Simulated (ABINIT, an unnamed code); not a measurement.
# Ca2H6Ru (Fm-3m): one GW calculation in two programs, part 2 of 3

At matched settings, how closely do two programs agree for Ca2H6Ru (Fm-3m)?

ABINIT 10.8.3 and the unnamed code; LDA and many-body steps on it, plane waves. Known limits of the many-body steps: not at the basis limit; no spin polarisation; d states lean on the start; no spin-orbit coupling; coarse k mesh.

So far. Step 3 (Screening, 2×2×2 mesh, 82 bands, screening to 114.3 eV): Local fields lower ε∞ by 17 %. On a Γ-centred mesh this coarse the value itself is usually too large, while a short band sum pulls it down. Step 4 (ABINIT, norm-conserving, Godby-Needs plasmon pole): The gap on the mesh goes from 2.30 eV to 3.53 eV, a correction of +1.23 eV.

### Step 6. ABINIT, norm-conserving, contour deformation

This step: G0W0 on LDA, plane waves, norm-conserving pseudopotentials.

File run.abi:

```
acell 3*1.0 Angstrom
rprim 
  -0.000000000000 3.596686060000 3.596686060000
  3.596686060000 -0.000000000000 3.596686060000
  3.596686060000 3.596686060000 -0.000000000000
ntypat 3
znucl 20 1 44
natom 9
typat 1 1 2 2 2 2 2 2 3
xred 
  0.750000000000 0.750000000000 0.750000000000
  0.250000000000 0.250000000000 0.250000000000
  0.762900690000 0.762900690000 0.237099310000
  0.237099310000 0.762900690000 0.237099310000
  0.762900690000 0.237099310000 0.237099310000
  0.237099310000 0.237099310000 0.762900690000
  0.762900690000 0.237099310000 0.762900690000
  0.237099310000 0.762900690000 0.762900690000
  0.000000000000 0.000000000000 0.000000000000
pp_dirpath "pseudos"
pseudos "Ca.upf, H.upf, Ru.upf"
ecut 40
ngkpt 2 2 2
nshiftk 1
shiftk 0 0 0
kptopt 1
chksymbreak 0
istwfk *1
occopt 1
irdwfk 1
optdriver 4
nband 82
gwcalctyp 2
ecutsigx 40
symsigma 1
nkptgw 2
kptgw 
  0.5000000000 0.5000000000 0.0000000000
  0.0000000000 0.0000000000 0.0000000000
bdgw 
  20 23
  19 23
ecuteps 4.2
irdscr 1
indata_prefix "in"
outdata_prefix "out"
tmpdata_prefix "tmp"
```

The run is started by

```console
> OMP_NUM_THREADS=1 mpirun -n 4 abinit run.abi > log
```

The program printed:

```text
.Version 10.8.3 of ABINIT. v10.8.2 released Aug 2026.

 Symmetries : space group Fm -3 m (#225); Bravais cF (face-center cubic)
[... echo of the input left out ...]
== DATASET  1 ==================================================================
-   mpi_nproc: 4, omp_nthreads: 1 (-1 if OMP is not activated)

--- !DatasetInfo
iteration_state: {dtset: 1, }
dimensions: {natom: 9, nkpt: 3, mband: 82, nsppol: 1, nspinor: 1, nspden: 1, mpw: 7640, }
cutoff_energies: {ecut:  40.0, pawecutdg:  -1.0, }
electrons: {nelect:   4.20000000E+01, charge:   0.00000000E+00, occopt:   1.00000000E+00, tsmear:   1.00000000E-02, }

 SIGMA: Calculation of the GW corrections

 Based on a program developped by R.W. Godby, V. Olevano, G. Onida, and L. Reining.
 Incorporated in ABINIT by V. Olevano, G.-M. Rignanese, and M. Torrent.
.Using double precision arithmetic ; gwpc =  8

[... cell and pseudopotentials left out ...]
--------------------------------------------------------------------------------

 ==== K-mesh for the wavefunctions ====
 Number of points in the irreducible wedge :     3
[... list of points left out ...]
 Together with 48 symmetry operations and time-reversal symmetry
 yields     8 points in the full Brillouin Zone.

 ==== Q-mesh for screening function ====
 Number of points in the irreducible wedge :     3
[... list of points left out ...]
 Together with 48 symmetry operations and time-reversal symmetry
 yields     8 points in the full Brillouin Zone.

 vcoul_init : cutoff-mode = AUXILIARY_FUNCTION
 q-points for optical limit:   1
     1)      0.000010    0.000020    0.000030
 setmesh: FFT mesh size selected  =    60x   60x   60
          total number of points  =       216000

 Number of electrons calculated from density =   42.0000; Expected =   42.0000
[...]
number of omega for Sigma on real axis              0
 max omega for Sigma on real axis  [eV]           0.00
 zcut for avoiding poles [eV]                     0.10

 EPSILON^-1 parameters (SCR file):
 dimension of the eps^-1 matrix on file            259
 dimension of the eps^-1 matrix used               259
 number of plane-waves for wavefunctions          7631
 number of bands                                    82
 number of q-points in IBZ                           3
 number of frequencies                              24
 number of real frequencies                         16
 number of imag frequencies                          8

 matrix elements of self-energy operator (all in [eV])

 Perturbative Calculation

--- !SelfEnergy_ee
iteration_state: {dtset: 1, }
kpoint     : [   0.500,    0.500,    0.000, ]
spin       : 1
KS_gap     :    2.300
QP_gap     :    3.497
Delta_QP_KS:    1.198
data: !SigmaeeData |
     Band     E0 <VxcDFT>   SigX SigC(E0)      Z dSigC/dE  Sig(E)    E-E0       E
       20   4.296 -18.712 -21.911   3.924   0.742  -0.347 -18.174   0.538   4.834
       20   0.000   0.000   0.000   0.000   0.000   0.000   0.000   0.000   0.000
       21   4.296 -18.712 -21.911   3.924   0.742  -0.347 -18.174   0.538   4.834
[...]
--- !SelfEnergy_ee
iteration_state: {dtset: 1, }
kpoint     : [   0.000,    0.000,    0.000, ]
spin       : 1
KS_gap     :    4.198
QP_gap     :    5.990
Delta_QP_KS:    1.792
data: !SigmaeeData |
     Band     E0 <VxcDFT>   SigX SigC(E0)      Z dSigC/dE  Sig(E)    E-E0       E
[...]
23   8.367 -15.564  -8.951  -3.722   0.775  -0.291 -13.325   2.240  10.606
       23   0.000   0.000   0.000   0.003   0.000   0.000   0.002   0.002   0.002

== END DATASET(S) ==============================================================
================================================================================

 -outvars: echo values of variables after computation  --------
           etotal      0.0000000000E+00
            nband          82
             nkpt           3
          spgroup         225
 [... the other variables as echoed above ...]

 Calculation completed.
```

The job ended (4 MPI ranks of Intel Xeon Platinum 8488C (Sapphire Rapids), shared host).

This step gave:

| Property | Result |
| --- | --- |
| G0W0 gap on the points computed | 3.497 eV |
| starting gap on the mesh | 2.299 eV |
| k of the valence top | 0.5, 0.5, 0 |
| k of the conduction bottom | 0.5, 0.5, 0 |
| Z at the valence top | 0.742 |
| Z at the conduction bottom | 0.791 |
| least direct G0W0 gap on the computed points | 3.497 eV |

Against G0W0 in ABINIT (2×2×2 mesh, 82 bands, screening to 114.3 eV, Godby-Needs plasmon pole), the gap moves by −0.035 eV.

### Step 7. The unnamed code, norm-conserving, Godby-Needs plasmon pole

This step: unnamed code; G0W0 on LDA, plane waves, norm-conserving pseudopotentials.

G0W0 replaces the xc potential by the self-energy, built once from these orbitals. Only a window of levels is corrected, while the sums run over the empty bands that the input names.

File input.yaml:

```yaml
crystal:
  lattice:
    - [0.0, 3.59668606, 3.59668606]
    - [3.59668606, 0.0, 3.59668606]
    - [3.59668606, 3.59668606, 0.0]
  atoms:
    - { symbol: Ca, position: [0.75, 0.75, 0.75] }
    - { symbol: Ca, position: [0.25, 0.25, 0.25] }
    - { symbol: H, position: [0.76290069, 0.76290069, 0.23709931] }
    - { symbol: H, position: [0.23709931, 0.76290069, 0.23709931] }
    - { symbol: H, position: [0.76290069, 0.23709931, 0.23709931] }
    - { symbol: H, position: [0.23709931, 0.23709931, 0.76290069] }
    - { symbol: H, position: [0.76290069, 0.23709931, 0.76290069] }
    - { symbol: H, position: [0.23709931, 0.76290069, 0.76290069] }
    - { symbol: Ru, position: [0.0, 0.0, 0.0] }
kpoints:
  mp_grid: { grid: [2, 2, 2] }
hamiltonian:
  xc: lda
  pseudopotentials: { kind: nc, accuracy: standard }
scf:
  occupations: { method: fixed }
gw:
  n_empty_bands: 61
  ecut_chi: 114.29
  qp_bands: [v2, c2]
  qp_kpoints: [[0.5, 0.5, 0.0], [0.0, 0.0, 0.0]]
  screening: { model: godby_needs }
  pair_densities: pseudo
  plasmon_pole_fit_frequency: 24.9467
basis:
  ecutwfc: 1088.46
```

The run is started by

```console
> dft run input.yaml --threads 4 --pin off --max-ram 5529MiB --backend cpu --events-out ev --progress --plain --runs-dir out
```

The program printed:

```text
Warning: basis.ecutwfc = 1088.46 eV is below the records' recommended 1197.300995 eV, and the density's cutoff is lower with it unless basis.ecutrho_ratio is high enough to keep the records' density cutoff: compare with a run at a higher cutoff
Engine: dft, x86_64-unknown-linux-gnu
Pseudopotentials: kind: nc
Pseudopotential: Ca, nc, valence charge 10, recommended cutoff 979.609905 eV (normal), Ca.nc.paw (PseudoDojo's, or run here from an input of PseudoDojo's; its table is named by hamiltonian.pseudopotentials.accuracy)
Pseudopotential: H, nc, valence charge 1, recommended cutoff 1006.821291 eV (normal), H.nc.paw (PseudoDojo's, or run here from an input of PseudoDojo's; its table is named by hamiltonian.pseudopotentials.accuracy)
Pseudopotential: Ru, nc, valence charge 16, recommended cutoff 1197.300995 eV (normal), Ru.nc.paw (PseudoDojo's, or run here from an input of PseudoDojo's; its table is named by hamiltonian.pseudopotentials.accuracy)
Functional definition: SPW92
  exchange = slater_x
  correlation = pw_c
Crystal: 9 atoms, lattice volume = 93.055 Å³
Basis set: ecut = 1088.46 eV, 7631 PW (Γ)
Bands: 30, of which v1, the nominal top of the filled ones, is band 21 counted from 1 (20 counted from 0)
Symmetry: 48 space group operations
Space group: Fm-3m (ITA 225), of the structure as read, at distance tolerance 4.5e-5 Å
k-points: 3 of 8
Non-local potential: Ca, projectors of the file, l = 0: 2, l = 1: 2, l = 2: 2
Non-local potential: H, projectors of the file, l = 0: 2, l = 1: 1
Non-local potential: Ru, projectors of the file, l = 0: 2, l = 1: 2, l = 2: 2
Initial density: superposition of atomic densities (chi_scale 0.1, normalization cell, long waves kept (reshape's long-wave potential 0.00 eV rms))
Initial wavefunctions: pseudopotential atomic-orbital guess
Functional: x = slater, c = lda
SCF iter   1: F=—  HF=-4963.506252 eV  |F-HF|=—  |Δ(HF+E_count)|=         —  Δρ=1.72e-1  dr2=4.01e1  ethr=3.10e-3  ⟨swp⟩=7.3  Hψ=463  notcnv=0  defer=19
preconditioner: auto → none  [insulator: Δε(μ)=1.064 eV  Ē_g=7.083 eV  n_scr=14 (ndim 8)  ℏωp=16.3 eV  f_vac=0.000  ε∞_Penn≈6.3]
SCF iter   2: F=—  HF=-4975.831109 eV  |F-HF|=—  |Δ(HF+E_count)|=    1.23e1  Δρ=2.26e-1  dr2=8.62e1  ethr=3.10e-3  ⟨swp⟩=5.7  Hψ=431  notcnv=0  defer=19
SCF iter   3: F=—  HF=-4959.283820 eV  |F-HF|=—  |Δ(HF+E_count)|=    1.65e1  Δρ=8.73e-2  dr2=1.46e1  ethr=3.10e-3  ⟨swp⟩=4.7  Hψ=262  notcnv=0  defer=14
SCF iter   4: F=—  HF=-4957.518516 eV  |F-HF|=—  |Δ(HF+E_count)|=    1.77e0  Δρ=5.35e-2  dr2=5.96e0  ethr=3.10e-3  ⟨swp⟩=5.0  Hψ=269  notcnv=0  defer=11
SCF iter   5: F=—  HF=-4956.940565 eV  |F-HF|=—  |Δ(HF+E_count)|=   5.78e-1  Δρ=3.70e-2  dr2=3.01e0  ethr=3.10e-3  ⟨swp⟩=3.0  Hψ=177  notcnv=0  defer=16
SCF iter   6: F=—  HF=-4956.429654 eV  |F-HF|=—  |Δ(HF+E_count)|=   5.11e-1  Δρ=7.95e-3  dr2=1.30e-1  ethr=3.10e-3  ⟨swp⟩=3.3  Hψ=123  notcnv=0  defer=20
SCF iter   7: F=—  HF=-4956.407341 eV  |F-HF|=—  |Δ(HF+E_count)|=   2.23e-2  Δρ=1.48e-3  dr2=4.10e-3  ethr=3.10e-4  ⟨swp⟩=3.0  Hψ=139  notcnv=0  defer=18
SCF iter   8: F=—  HF=-4956.407486 eV  |F-HF|=—  |Δ(HF+E_count)|=   1.45e-4  Δρ=1.18e-4  dr2=2.13e-5  ethr=9.76e-6  ⟨swp⟩=3.3  Hψ=126  notcnv=0  defer=21
SCF iter   9: F=—  HF=-4956.407487 eV  |F-HF|=—  |Δ(HF+E_count)|=   1.33e-6  Δρ=3.74e-5  dr2=1.98e-6  ethr=5.06e-8  ⟨swp⟩=2.7  Hψ=167  notcnv=0  defer=20
SCF iter  10: F=—  HF=-4956.407487 eV  |F-HF|=—  |Δ(HF+E_count)|=   3.13e-7  Δρ=1.74e-5  dr2=5.15e-7  ethr=4.71e-9  ⟨swp⟩=2.0  Hψ=110  notcnv=0  defer=20
SCF iter  11: F=-4956.407487 eV  HF=-4956.407487 eV  |F-HF|=1.21e-8  |Δ(HF+E_count)|=   8.57e-8  Δρ=2.47e-6  dr2=1.31e-8  ethr=2.38e-10  ⟨swp⟩=25.3  Hψ=750  notcnv=0
SCF 1 converged in 11 iterations: F = -4956.407487 eV  dr2 = 1.31e-8
NSCF: frozen V_eff on 3 k-points
G₀W₀ screening: q 1/3
[... further progress lines ...]
NSCF: frozen V_eff on 1 k-points
NSCF: frozen V_eff on 1 k-points
SCF converged after 11 iterations
Free energy (F): -4956.407487 eV
Harris-Foulkes:  -4956.407487 eV  (|F-HF|=1.21e-8)
Internal energy: -4956.407487 eV  (E = F + TS)
E sigma→0 (E₀):  -4956.407487 eV
Fermi energy:    6.318418 eV
--- Per-component energies (eV) ---
  E_band       = -549.170426
  E_kinetic    = 1695.988298
  E_local      = -4428.903012  (includes V_loc(G=0)·N_el)
  E_nonlocal   = 363.421798
  E_hartree    = 1327.547588
  E_xc         = -916.702448
  E_vxc        = -834.777427  (∫ρ·V_xc dr)
  E_ewald      = -2997.759711
  E_smearing   = -0.000000  (= −TS)
  E_closure    = 0.000000  (closes the sum)
  Σ components = -4956.407487   (vs F -4956.407487, Δ=0.00e0)
--- Band table (eV) ---
  k-point 0: bands = [... 17 lower, 4.5674, 6.1939, 6.1939, 6.1939, 10.4172, 10.4172, 12.1520, 12.9841, ... 5 higher]
  k-point 1: bands = [... 17 lower, 5.3724, 6.0401, 6.2138, 6.2138, 10.2854, 10.2854, 10.5360, 11.1692, ... 5 higher]
  k-point 2: bands = [... 17 lower, 4.9097, 5.6389, 6.3184, 6.3184, 8.6287, 9.9508, 10.7606, 11.1766, ... 5 higher]
--- G₀W₀: ω_p = 24.9467 eV, 8 q-points, 61 empty bands' worth ---
  eigenvalues of the whole cell's RPA ε∞ on this k-mesh (on a slab, of 1 + 4πα/V) = 5.1104, 5.1104, 5.1104; static W/v taken at q = 0 is 0.195681
  GN-PPA: 225244/543653 pairs with Re ω̃² < 0 across q-mesh
  bands read: the sum over 82 bands ends inside a degenerate multiplet in 1 slot, whose members it reads at an even weight; the widest, k=0: bands 82 to 84 (counted from 1) at 1/3 each
    ik  band        ε_KS         Σx   Σc(E_QP)       V_xc       Z   E_QP_lin       E_QP  E_QP is
     0    20      6.1939   -22.4474     4.1698   -18.3694  0.7725     6.2855     6.2857  root
     0    21      6.1939   -22.4474     4.1698   -18.3694  0.7725     6.2855     6.2857  root
     0    22     10.4172    -8.9629    -4.5689   -15.5593  0.8017    12.4594    12.4447  root
     0    23     10.4172    -8.9629    -4.5689   -15.5593  0.8017    12.4594    12.4447  root
     2    20      6.3184   -22.7260     4.1607   -18.7524  0.7730     6.5051     6.5055  root
     2    21      6.3184   -22.7260     4.1607   -18.7524  0.7730     6.5051     6.5055  root
     2    22      8.6287   -10.1183    -3.6265   -15.2341  0.8069    10.1334    10.1180  root
     2    23      9.9508    -6.1671    -4.5459   -12.5682  0.8168    11.8264    11.8059  root
```

Wall time 2.5 s (4 threads); peak memory 0.58 GiB; 8.4 s of CPU time.

Reading the cycles: dr2 is the Hartree energy of the density residual (eV), the measure of convergence; HF is the Harris–Foulkes estimate of the energy, which meets the free energy F at convergence.

Numbers from this step:

| Quantity | Value |
| --- | --- |
| G0W0 gap on the points computed | 3.613 eV |
| starting gap on the mesh | 2.310 eV |
| Z at the valence top | 0.7730 |
| Z at the conduction bottom | 0.8069 |
| k of the valence top | 0, -0.5, -0.5 |
| k of the conduction bottom | 0, -0.5, -0.5 |
| gap by the linearised equation | 3.628 eV |

Against G0W0 in ABINIT (2×2×2 mesh, 82 bands, screening to 114.3 eV, Godby-Needs plasmon pole), the gap moves by +0.081 eV.

[end of part 2 of 3]

[Paths, hosts, dates, memory and timing lines, banners, echoed tables and standing remarks are left out of the program output.]

[Logs are printed without paths, hosts, clocks, repeated set-up lines and the standing remarks that a program may print on its own settings, such as how far it seeks lower states.]

[Runs of the session that timed out or met a known fault of the program may be left out.]

[Hosts, paths, dates, database ids (printed as entryN), source tags and the programs' standing remarks are cut or masked in the printed files.]

[G0W0 gaps are taken among the corrected bands and points alone; a level outside them can change the order at an edge.]

[Where the unnamed code stands beside ABINIT at settings called matched, ABINIT's density can come from a denser mesh and the files from another edition; pairs whose starting gaps differed by over 0.03 eV were left out, so agreement reads better than it is.]
